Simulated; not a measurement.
# Charge state +3 of V_N-Sb_Al in AlN (F-43m)

One charge state (+3) of a complex in AlN (F-43m), run in a cell of 54 host atoms with 1 site emptied and Sb put on another atom's site.

Method: plane-wave PAW DFT, r2SCAN; relaxation and single points of a defect supercell at fixed charge in a uniform background.

## Step 1: The starting structure

The cell holds 53 atoms: 26 Al, 26 N and 1 Sb. Cell: a = 9.269 Å, b = 9.269 Å, c = 9.269 Å, α = 60.0°, β = 60.0°, γ = 60.0°. It derives from AlN (space group F-43m). Nearest the centre at fractional (0.375, 0.375, 0.542): Sb28 at 0.95 Å, Al27 at 2.38 Å, Al32 at 2.38 Å, Al44 at 2.38 Å, N24 at 2.38 Å, N12 at 2.38 Å, N29 at 2.38 Å, N16 at 3.23 Å. The cell carries charge +3.

Structure file:

```xyz
53
Lattice="0.0000 6.5542 6.5542 6.5542 0.0000 6.5542 6.5542 6.5542 0.0000" Properties=species:S:1:pos:R:3 pbc="T T T"
Al    0.0000    0.0000    0.0000
N     1.0924    1.0924    1.0924
Al    2.1847    2.1847    0.0000
N     3.2771    3.2771    1.0924
Al    4.3695    4.3695    0.0000
N     5.4618    5.4618    1.0924
Al    2.1847    0.0000    2.1847
N     3.2771    1.0924    3.2771
Al    4.3695    2.1847    2.1847
N     5.4618    3.2771    3.2771
Al    6.5542    4.3695    2.1847
N     7.6466    5.4618    3.2771
Al    4.3695    0.0000    4.3695
N     5.4618    1.0924    5.4618
Al    6.5542    2.1847    4.3695
N     7.6466    3.2771    5.4618
Al    8.7389    4.3695    4.3695
N     9.8313    5.4618    5.4618
Al    0.0000    2.1847    2.1847
N     1.0924    3.2771    3.2771
Al    2.1847    4.3695    2.1847
N     3.2771    5.4618    3.2771
Al    4.3695    6.5542    2.1847
N     5.4618    7.6466    3.2771
Al    2.1847    2.1847    4.3695
N     3.2771    3.2771    5.4618
Al    4.3695    4.3695    4.3695
Sb    6.5542    6.5542    4.3695
N     7.6466    7.6466    5.4618
Al    4.3695    2.1847    6.5542
N     5.4618    3.2771    7.6466
Al    6.5542    4.3695    6.5542
N     7.6466    5.4618    7.6466
Al    8.7389    6.5542    6.5542
N     9.8313    7.6466    7.6466
Al    0.0000    4.3695    4.3695
N     1.0924    5.4618    5.4618
Al    2.1847    6.5542    4.3695
N     3.2771    7.6466    5.4618
Al    4.3695    8.7389    4.3695
N     5.4618    9.8313    5.4618
Al    2.1847    4.3695    6.5542
N     3.2771    5.4618    7.6466
Al    4.3695    6.5542    6.5542
N     5.4618    7.6466    7.6466
Al    6.5542    8.7389    6.5542
N     7.6466    9.8313    7.6466
Al    4.3695    4.3695    8.7389
N     5.4618    5.4618    9.8313
Al    6.5542    6.5542    8.7389
N     7.6466    7.6466    9.8313
Al    8.7389    8.7389    8.7389
N     9.8313    9.8313    9.8313
```

The host's dielectric constants go in as inputs: 4.64 for the electrons alone, 8.51 with the ions, computed on the host (DFPT, PBEsol, on the r2SCAN cell), and a cell off the functional's own equilibrium shifts the ionic part.

The cell's shortest repeat is 9.3 Å.

## Step 2: Relaxing the atoms, r2SCAN

Each atom starts 0.05 Å or so off its site in a random direction: a symmetric start keeps its symmetry, and would miss off-centre moves and Jahn–Teller distortions. Forces are taken at one point at (¼, ¼, ¼). The cell holds 3 electrons fewer than the neutral one, with a uniform background that keeps it neutral on the whole.

qp3.relax/input.yaml

```yaml
crystal:
  lattice:
    - [0.0, 6.55418986, 6.55418986]
    - [6.55418986, 0.0, 6.55418986]
    - [6.55418986, 6.55418986, 0.0]
  atoms:
    - { symbol: Al, position: [0.0, 0.0, 0.0] }
    - { symbol: "N", position: [0.08333333, 0.08333333, 0.08333333] }
    - { symbol: Al, position: [0.0, 0.0, 0.33333333] }
    - { symbol: "N", position: [0.08333333, 0.08333333, 0.41666667] }
    - { symbol: Al, position: [0.0, 0.0, 0.66666667] }
    - { symbol: "N", position: [0.08333333, 0.08333333, 0.75] }
    - { symbol: Al, position: [0.0, 0.33333333, 0.0] }
    - { symbol: "N", position: [0.08333333, 0.41666667, 0.08333333] }
    - { symbol: Al, position: [0.0, 0.33333333, 0.33333333] }
    - { symbol: "N", position: [0.08333333, 0.41666667, 0.41666667] }
    - { symbol: Al, position: [0.0, 0.33333333, 0.66666667] }
    - { symbol: "N", position: [0.08333333, 0.41666667, 0.75] }
    - { symbol: Al, position: [0.0, 0.66666667, 0.0] }
    - { symbol: "N", position: [0.08333333, 0.75, 0.08333333] }
    - { symbol: Al, position: [0.0, 0.66666667, 0.33333333] }
    - { symbol: "N", position: [0.08333333, 0.75, 0.41666667] }
    - { symbol: Al, position: [0.0, 0.66666667, 0.66666667] }
    - { symbol: "N", position: [0.08333333, 0.75, 0.75] }
    - { symbol: Al, position: [0.33333333, 0.0, 0.0] }
    - { symbol: "N", position: [0.41666667, 0.08333333, 0.08333333] }
    - { symbol: Al, position: [0.33333333, 0.0, 0.33333333] }
    - { symbol: "N", position: [0.41666667, 0.08333333, 0.41666667] }
    - { symbol: Al, position: [0.33333333, 0.0, 0.66666667] }
    - { symbol: "N", position: [0.41666667, 0.08333333, 0.75] }
    - { symbol: Al, position: [0.33333333, 0.33333333, 0.0] }
    - { symbol: "N", position: [0.41666667, 0.41666667, 0.08333333] }
    - { symbol: Al, position: [0.33333333, 0.33333333, 0.33333333] }
    - { symbol: Sb, position: [0.33333333, 0.33333333, 0.66666667] }
    - { symbol: "N", position: [0.41666667, 0.41666667, 0.75] }
    - { symbol: Al, position: [0.33333333, 0.66666667, 0.0] }
    - { symbol: "N", position: [0.41666667, 0.75, 0.08333333] }
    - { symbol: Al, position: [0.33333333, 0.66666667, 0.33333333] }
    - { symbol: "N", position: [0.41666667, 0.75, 0.41666667] }
    - { symbol: Al, position: [0.33333333, 0.66666667, 0.66666667] }
    - { symbol: "N", position: [0.41666667, 0.75, 0.75] }
    - { symbol: Al, position: [0.66666667, 0.0, 0.0] }
    - { symbol: "N", position: [0.75, 0.08333333, 0.08333333] }
    - { symbol: Al, position: [0.66666667, 0.0, 0.33333333] }
    - { symbol: "N", position: [0.75, 0.08333333, 0.41666667] }
    - { symbol: Al, position: [0.66666667, 0.0, 0.66666667] }
    - { symbol: "N", position: [0.75, 0.08333333, 0.75] }
    - { symbol: Al, position: [0.66666667, 0.33333333, 0.0] }
    - { symbol: "N", position: [0.75, 0.41666667, 0.08333333] }
    - { symbol: Al, position: [0.66666667, 0.33333333, 0.33333333] }
    - { symbol: "N", position: [0.75, 0.41666667, 0.41666667] }
    - { symbol: Al, position: [0.66666667, 0.33333333, 0.66666667] }
    - { symbol: "N", position: [0.75, 0.41666667, 0.75] }
    - { symbol: Al, position: [0.66666667, 0.66666667, 0.0] }
    - { symbol: "N", position: [0.75, 0.75, 0.08333333] }
    - { symbol: Al, position: [0.66666667, 0.66666667, 0.33333333] }
    - { symbol: "N", position: [0.75, 0.75, 0.41666667] }
    - { symbol: Al, position: [0.66666667, 0.66666667, 0.66666667] }
    - { symbol: "N", position: [0.75, 0.75, 0.75] }
  host:
    repeats: [3, 3, 3]
    atoms:
      - { symbol: Al, position: [0.0, 0.0, 0.0] }
      - { symbol: "N", position: [0.25, 0.25, 0.25] }
total_charge: 3
basis:
  ecutwfc: 500
  xc_grid: 2
hamiltonian:
  xc: r2scan
  pseudopotentials: { kind: paw, paw: { folder: soft_1 } }
kpoints:
  mp_grid: { grid: [1, 1, 1], shift: [0.25, 0.25, 0.25] }
scf:
  occupations: { method: fixed }
  max_iter: 60
output:
  forces: true
  charged_corrections:
    epsilon: 4.64
    static_epsilon: 8.51
    defect_position: [0.375, 0.375, 0.541667]
relax:
  f_tol: 0.02
  max_steps: 80
  random_displacement: { amplitude: 0.05, seed: 7191 }
checkpoint:
  write: "../qp3.relax.run"
  compress: false
  write_wavefunctions: true
  write_every: 100000
```

Run with:

```sh
$ dft run input.yaml --threads 4 --pin off --max-ram 7536MiB --backend cpu --events-out ev --progress --plain --runs-dir out
```

Numbers of over 12 decimals in the logs are rounded to 6 here.

The log of the run:

```text
[... repeated set-up lines and file paths are left out, and long positions are rounded to six places ...]
Engine: dft, x86_64-unknown-linux-gnu
Pseudopotentials: kind: paw
Pseudopotential: Al, paw, valence charge 3, recommended cutoff 500 eV (meta_gga), soft_1/Al.paw
Pseudopotential: N, paw, valence charge 5, recommended cutoff 500 eV (meta_gga), soft_1/N.paw
Pseudopotential: Sb, paw, valence charge 15, recommended cutoff 500 eV (meta_gga), soft_1/Sb.paw
Functional definition: r2SCAN
  parameter k0 = 0.174
  parameter k1 = 0.065
  parameter a1 = 4.9479
  exchange = r2scan_x(k0 = k0, k1 = k1, a1 = a1)
  correlation = r2scan_c
Crystal: 53 atoms, lattice volume = 563.102 Å³
Basis set: ecut = 500 eV, 14331 PW (Γ), exchange–correlation on 144×144×144 points (8 copies of the dense FFT grid, shifted against one another)
Bands: 163, of which v1, the nominal top of the filled ones, is band 110 counted from 1 (109 counted from 0)
Symmetry: 1 space group operations
k-points: 1
Non-local potential: Al, projectors of the file, l = 0: 2, l = 1: 2, l = 2: 1
Non-local potential: N, projectors of the file, l = 0: 2, l = 1: 2, l = 2: 1
Non-local potential: Sb, projectors of the file, l = 0: 2, l = 1: 2, l = 2: 2, l = 3: 1
PAW form: soft (Blöchl's): semilocal exchange-correlation on the pseudo side does not see the compensation charge
PAW frozen core: Al, regenerated for the run's functional (the file was generated under x = pbe(κ = 0.804, μ = 0.219515), c = pbe(β = 0.066725))
PAW frozen core: N, regenerated for the run's functional (the file was generated under x = pbe(κ = 0.804, μ = 0.219515), c = pbe(β = 0.066725))
PAW frozen core: Sb, regenerated for the run's functional (the file was generated under x = pbe(κ = 0.804, μ = 0.219515), c = pbe(β = 0.066725))
PAW one-centre angular grid: Al, 302 points (default); XC on 160 Gauss nodes
PAW one-centre angular grid: N, 302 points (default); XC on 160 Gauss nodes
PAW one-centre angular grid: Sb, 590 points (default); XC on 160 Gauss nodes
Initial density: superposition of atomic densities (chi_scale 0.1, normalization cell, long waves kept (reshape's long-wave potential 0.24 eV rms))
Initial wavefunctions: pseudopotential atomic-orbital guess
Functional: x = r2scan, c = r2scan; τ floored in thin density (d = 2e-4 eV/Å³)
SCF iter   1: F=—  HF=-30693.091318 eV  |F-HF|=—  |Δ(HF+E_count)|=         —  Δρ=1.48e-1  dr2=1.55e2  dr2_τ=1.58e1  ethr=3.10e-3  ⟨swp⟩=4.0  Hψ=662  notcnv=0  defer=49
preconditioner: auto → Resta (q_TF=auto, 2.333 Å⁻¹)  ε∞=3.2  [insulator: Δε(μ)=4.223 eV  Ē_g=15.150 eV  n_scr=112 (ndim 8)  ℏωp=22.7 eV  f_vac=0.000  ε∞_Penn≈3.2]
SCF iter   2: F=—  HF=-30652.964756 eV  |F-HF|=—  |Δ(HF+E_count)|=    4.01e1  Δρ=4.89e-2  dr2=9.27e0  dr2_τ=3.49e0  ethr=3.10e-3  ⟨swp⟩=3.0  Hψ=324  notcnv=0  defer=50
SCF iter   3: F=—  HF=-30655.319291 eV  |F-HF|=—  |Δ(HF+E_count)|=    2.35e0  Δρ=2.53e-2  dr2=2.36e0  dr2_τ=1.20e-1  ethr=3.10e-3  ⟨swp⟩=3.0  Hψ=284  notcnv=0  defer=50
SCF iter   4: F=—  HF=-30655.584766 eV  |F-HF|=—  |Δ(HF+E_count)|=   2.65e-1  Δρ=2.93e-3  dr2=4.55e-2  dr2_τ=5.80e-3  ethr=1.07e-3  ⟨swp⟩=3.0  Hψ=221  notcnv=0  defer=51
SCF iter   5: F=—  HF=-30655.581515 eV  |F-HF|=—  |Δ(HF+E_count)|=   3.25e-3  Δρ=1.12e-3  dr2=6.27e-3  dr2_τ=9.51e-4  ethr=2.07e-5  ⟨swp⟩=3.0  Hψ=228  notcnv=0  defer=51
SCF iter   6: F=—  HF=-30655.581747 eV  |F-HF|=—  |Δ(HF+E_count)|=   2.32e-4  Δρ=3.37e-4  dr2=6.70e-4  dr2_τ=7.57e-5  ethr=2.85e-6  ⟨swp⟩=2.0  Hψ=261  notcnv=0  defer=51
SCF iter   7: F=—  HF=-30655.581842 eV  |F-HF|=—  |Δ(HF+E_count)|=   9.44e-5  Δρ=1.03e-4  dr2=6.28e-5  dr2_τ=5.32e-6  ethr=3.04e-7  ⟨swp⟩=2.0  Hψ=226  notcnv=0  defer=51
SCF iter   8: F=—  HF=-30655.581859 eV  |F-HF|=—  |Δ(HF+E_count)|=   1.69e-5  Δρ=4.30e-5  dr2=1.04e-5  dr2_τ=1.62e-6  ethr=4.55e-9  ⟨swp⟩=4.0  Hψ=492  notcnv=0
SCF iter   9: F=-30655.581858 eV  HF=-30655.581858 eV  |F-HF|=2.15e-8  |Δ(HF+E_count)|=   9.57e-7  Δρ=1.09e-5  dr2=6.00e-7  dr2_τ=6.03e-8  ethr=4.55e-9  ⟨swp⟩=3.0  Hψ=387  notcnv=0
SCF 1 converged in 9 iterations: F = -30655.581858 eV  dr2 = 6.00e-7
  greatest PAW one-centre occupation: 0.996 electrons in one spin orbital (limit 2), on the Sb atom at site 27 (counted from 0), in its partial waves of l = 2
relax step   1: F+E_penalty+E_count = -30655.58185759 eV  Δ(F+E_penalty+E_count) = +0.000e0 eV  max|allowed force component| = 4.137e0 eV/Å  Δτ_max = 0.0000 Å  (9 SCF iters, dr2 threshold 1.00e-5 eV, accepted)
[... the SCF cycles and remarks between the steps are left out from here to the last step ...]
relax step   2: F+E_penalty+E_count = -30658.52743584 eV  Δ(F+E_penalty+E_count) = -2.946e0 eV  max|allowed force component| = 1.378e0 eV/Å  Δτ_max = 0.1957 Å  (6 SCF iters, dr2 threshold 1.00e-4 eV, accepted)
relax step   3: F+E_penalty+E_count = -30659.26777019 eV  Δ(F+E_penalty+E_count) = -7.403e-1 eV  max|allowed force component| = 1.688e-1 eV/Å  Δτ_max = 0.1457 Å  (6 SCF iters, dr2 threshold 1.00e-4 eV, accepted)
relax step   4: F+E_penalty+E_count = -30659.27902351 eV  Δ(F+E_penalty+E_count) = -1.125e-2 eV  max|allowed force component| = 9.138e-2 eV/Å  Δτ_max = 0.0213 Å  (6 SCF iters, dr2 threshold 1.78e-6 eV, accepted)
relax step   5: F+E_penalty+E_count = -30659.28085322 eV  Δ(F+E_penalty+E_count) = -1.830e-3 eV  max|allowed force component| = 7.765e-3 eV/Å  Δτ_max = 0.0083 Å  (5 SCF iters, dr2 threshold 5.22e-7 eV, accepted)
iter 1 solved again at ethr=9.88e-11 eV; its pass at ethr=3.10e-3 eV (dr2=2.17e-7 eV) is discarded
SCF iter   1: F=—  HF=-30659.280853 eV  |F-HF|=—  |Δ(HF+E_count)|=         —  Δρ=5.89e-6  dr2=2.17e-7  dr2_τ=3.09e-8  ethr=9.88e-11  ⟨swp⟩=1.0  Hψ=384  notcnv=0  defer=47
SCF iter   2: F=-30659.280853 eV  HF=-30659.280853 eV  |F-HF|=2.65e-8  |Δ(HF+E_count)|=   3.99e-8  Δρ=3.20e-6  dr2=6.70e-8  dr2_τ=3.47e-9  ethr=4.55e-11  ⟨swp⟩=3.0  Hψ=492  notcnv=0
SCF 6 converged in 2 iterations: F = -30659.280853 eV  dr2 = 6.70e-8
relax step   6: F+E_penalty+E_count = -30659.28085329 eV  Δ(F+E_penalty+E_count) = -7.030e-8 eV  max|allowed force component| = 7.762e-3 eV/Å  Δτ_max = 0.0000 Å  (2 SCF iters, accepted)
NSCF: frozen V_eff on 1 k-points
the band table was solved once a step of the walk had ended and its energy, with any forces and stress, was formed, with the checks that follow a solve (956 applications of the Hamiltonian). They found nothing against the state; [...]
iter 1 solved again at ethr=3.05e-11 eV; its pass at ethr=3.10e-3 eV (dr2=6.70e-8 eV) is discarded
SCF iter   1: F=—  HF=-30659.280853 eV  |F-HF|=—  |Δ(HF+E_count)|=         —  Δρ=3.20e-6  dr2=6.70e-8  dr2_τ=3.48e-9  ethr=3.05e-11  ⟨swp⟩=1.0  Hψ=455  notcnv=0
SCF iter   2: F=-30659.280853 eV  HF=-30659.280853 eV  |F-HF|=1.12e-8  |Δ(HF+E_count)|=   2.34e-8  Δρ=2.09e-6  dr2=2.84e-8  dr2_τ=5.74e-10  ethr=3.05e-11  ⟨swp⟩=3.0  Hψ=381  notcnv=0
SCF 7 converged in 2 iterations: F = -30659.280853 eV  dr2 = 2.84e-8
NSCF: frozen V_eff on 1 k-points
the band table was solved once a step of the walk had ended and its energy, with any forces and stress, was formed, with the checks that follow a solve (652 applications of the Hamiltonian). They found nothing against the state; [...]
SCF converged after 2 iterations
Free energy (F): -30659.280853 eV
Harris-Foulkes:  -30659.280853 eV  (|F-HF|=1.12e-8)
Internal energy: -30659.280853 eV  (E = F + TS)
E sigma→0 (E₀):  -30659.280853 eV
Fermi energy:    7.020225 eV
--- Per-component energies (eV) ---
  E_band       = 129.318618
  E_kinetic    = 4231.493713
  E_local      = -7506.389270  (includes V_loc(G=0)·N_el)
  E_nonlocal   = 1521.155735
  E_hartree    = 2923.109271
  E_xc         = -2565.263539
  E_vxc        = -3118.711804  (∫ρ·V_xc dr)
  E_paw        = -20297.240878  (= ΣΔE_a)
  E_vpaw       = -1011.073250  (= ΣTr[D̂ρ^β])
  E_aug_tail   = -0.000156  (compensation charges beyond the density's cutoff)
  E_vtau       = 166.625361  (kinetic-family band-sum trace: ∫τ·v_τ [+ j·A + Jᵃ·Aᵃ] dr)
  E_ewald      = -8964.320291
  E_core_change = -1.825438  (= ΣΔE_core)
  E_smearing   = -0.000000  (= −TS)
  E_closure    = 0.000000  (closes the sum)
  E_deformation_potential = 52.098669  (in the stress; not in F)
  Σ components = -30659.280853   (vs F -30659.280853, Δ=0.00e0)
--- Forces (eV/Å), atoms counted from 1 ---
  atom   1  Al     0.00014392     0.00190486     0.00210580
  atom   2  N      0.00204705     0.00333434    -0.00285610
  [... 9 atoms left out ...]
  atom  12  N     -0.00018704    -0.00513836     0.00175350
  [... 11 atoms left out ...]
  atom  24  N     -0.00245873     0.00044718     0.00030627
  [... 2 atoms left out ...]
  atom  27  Al    -0.00454947    -0.00295037     0.00477591
  atom  28  Sb     0.00159427     0.00493483    -0.00618048
  atom  29  N     -0.00089596    -0.00132556     0.00508931
  [... 2 atoms left out ...]
  atom  32  Al    -0.00476128    -0.00417014     0.00570834
  atom  33  N     -0.00542948    -0.00055959    -0.00277328
  atom  34  Al    -0.00005644     0.00212158     0.00212840
  [... 9 atoms left out ...]
  atom  44  Al    -0.00263857    -0.00771452     0.00443676
  [... 1 atom left out ...]
  atom  46  Al    -0.00044858    -0.00173264    -0.00080284
  [... 7 atoms left out ...]
  max |Σ_I F_I| component: 7.84e-3 eV/Å
--- Charged-cell corrections in eV (Makov–Payne, q = +3.000 e, ε = 8.510) ---
  F (periodic)     = -30659.280853  (uncorrected; the corrections below are reported, never added to it)
  E_corr1          = +2.663250  (monopole, q²α_M/2εL)
  F Makov-Payne    = -30656.617603  (F + E_corr1; no measured alignment; for a localised charge, not one spread in a band: unchecked)
  no potential alignment in this run, which stands beside a crystal: run the host's input off dft write-host-input, and read the two finished runs by dft place-levels (neither reads a slab, a wire or a sheet, whose cell leaves a vacuum)
--- Band table (eV) ---
  k-point 0: bands = ["-22.2899", "-22.2841", "-22.1661", "-22.1550", [... 155 left out ...] "18.1256", "18.1563", "18.4728", "18.6339"]
--- Relaxed structure (6 steps of the walk, 6 accepted, 0 SCFs on fresh bases) ---
  F+E_penalty+E_count = -30659.28085329 eV   max|allowed force component| = 7.762e-3 eV/Å
  atoms:
    - { symbol: Al, position: [-0.001685, -0.001500, 0.001583] }
    - { symbol: N, position: [0.082769, 0.082936, 0.084666] }
    [... 9 atoms left out ...]
    - { symbol: N, position: [0.077728, 0.418776, 0.750640] }
    [... 11 atoms left out ...]
    - { symbol: N, position: [0.418610, 0.077910, 0.750624] }
    [... 2 atoms left out ...]
    - { symbol: Al, position: [0.319979, 0.320139, 0.321257] }
    - { symbol: Sb, position: [0.343876, 0.344071, 0.634419] }
    - { symbol: N, position: [0.419398, 0.419570, 0.749770] }
    [... 2 atoms left out ...]
    - { symbol: Al, position: [0.320385, 0.702677, 0.323027] }
    - { symbol: N, position: [0.416674, 0.749427, 0.419293] }
    - { symbol: Al, position: [0.329958, 0.673119, 0.668702] }
    [... 9 atoms left out ...]
    - { symbol: Al, position: [0.702568, 0.320557, 0.323008] }
    [... 1 atom left out ...]
    - { symbol: Al, position: [0.672952, 0.330159, 0.668703] }
    [... 7 atoms left out ...]
```

The job ended after 42 s (4 threads of Intel Xeon Platinum 8223CL at 3.00GHz (Skylake/Cascade Lake), shared host; peak memory 1.3 GiB; 2.5 min of CPU time).

The steps of the relaxation:

```tsv
step	energy less that of the first step (eV)	largest force component (eV/Å)
1	0.0000	4.1375
2	-2.9456	1.3778
3	-3.6859	0.1688
4	-3.6972	0.0914
5	-3.6990	0.0078
6	-3.6990	0.0078
```

The atoms that moved most (Å, from the sites as typed, ahead of the random displacement, the mean shift of all atoms taken out):

```tsv
atom	dx	dy	dz	length
Al27	-0.167	-0.167	-0.171	0.292
Al44	-0.153	0.167	0.154	0.274
Al32	0.167	-0.153	0.154	0.274
Sb28	-0.142	-0.142	0.142	0.247
Al11	-0.011	-0.024	-0.057	0.063
Al23	-0.024	-0.011	-0.057	0.063
Al17	0.056	-0.021	0.003	0.060
Al40	-0.021	0.056	0.003	0.060
```

The largest force component ends at 0.0078 eV/Å, within the tolerance of 0.02 eV/Å. The energy fell by 3.70 eV, counted from the randomly displaced start.

The atoms nearest to the centre after the run:

```tsv
atom	distance (Å)
Sb28	0.702
N29	2.413
N24	2.415
N12	2.417
Al44	2.630
Al32	2.631
Al27	2.652
N39	3.224
N22	3.225
N10	3.226
N16	3.226
N45	3.232
N33	3.232
```

[end of part 1 of 2]

[Logs are printed without paths, hosts, clocks, repeated set-up lines and the standing remarks that a program may print on its own settings, such as how far it seeks lower states.]

[Hosts, paths, dates, database ids (printed as entryN), source tags and the programs' standing remarks are cut or masked in the printed files.]

[A defect's name tells the site on which it was built; relaxed atoms can leave that site.]

[For some hosts the program warned that the k-mesh of the response run may be too coarse for force constants and the static dielectric constant; such warnings are not shown here.]
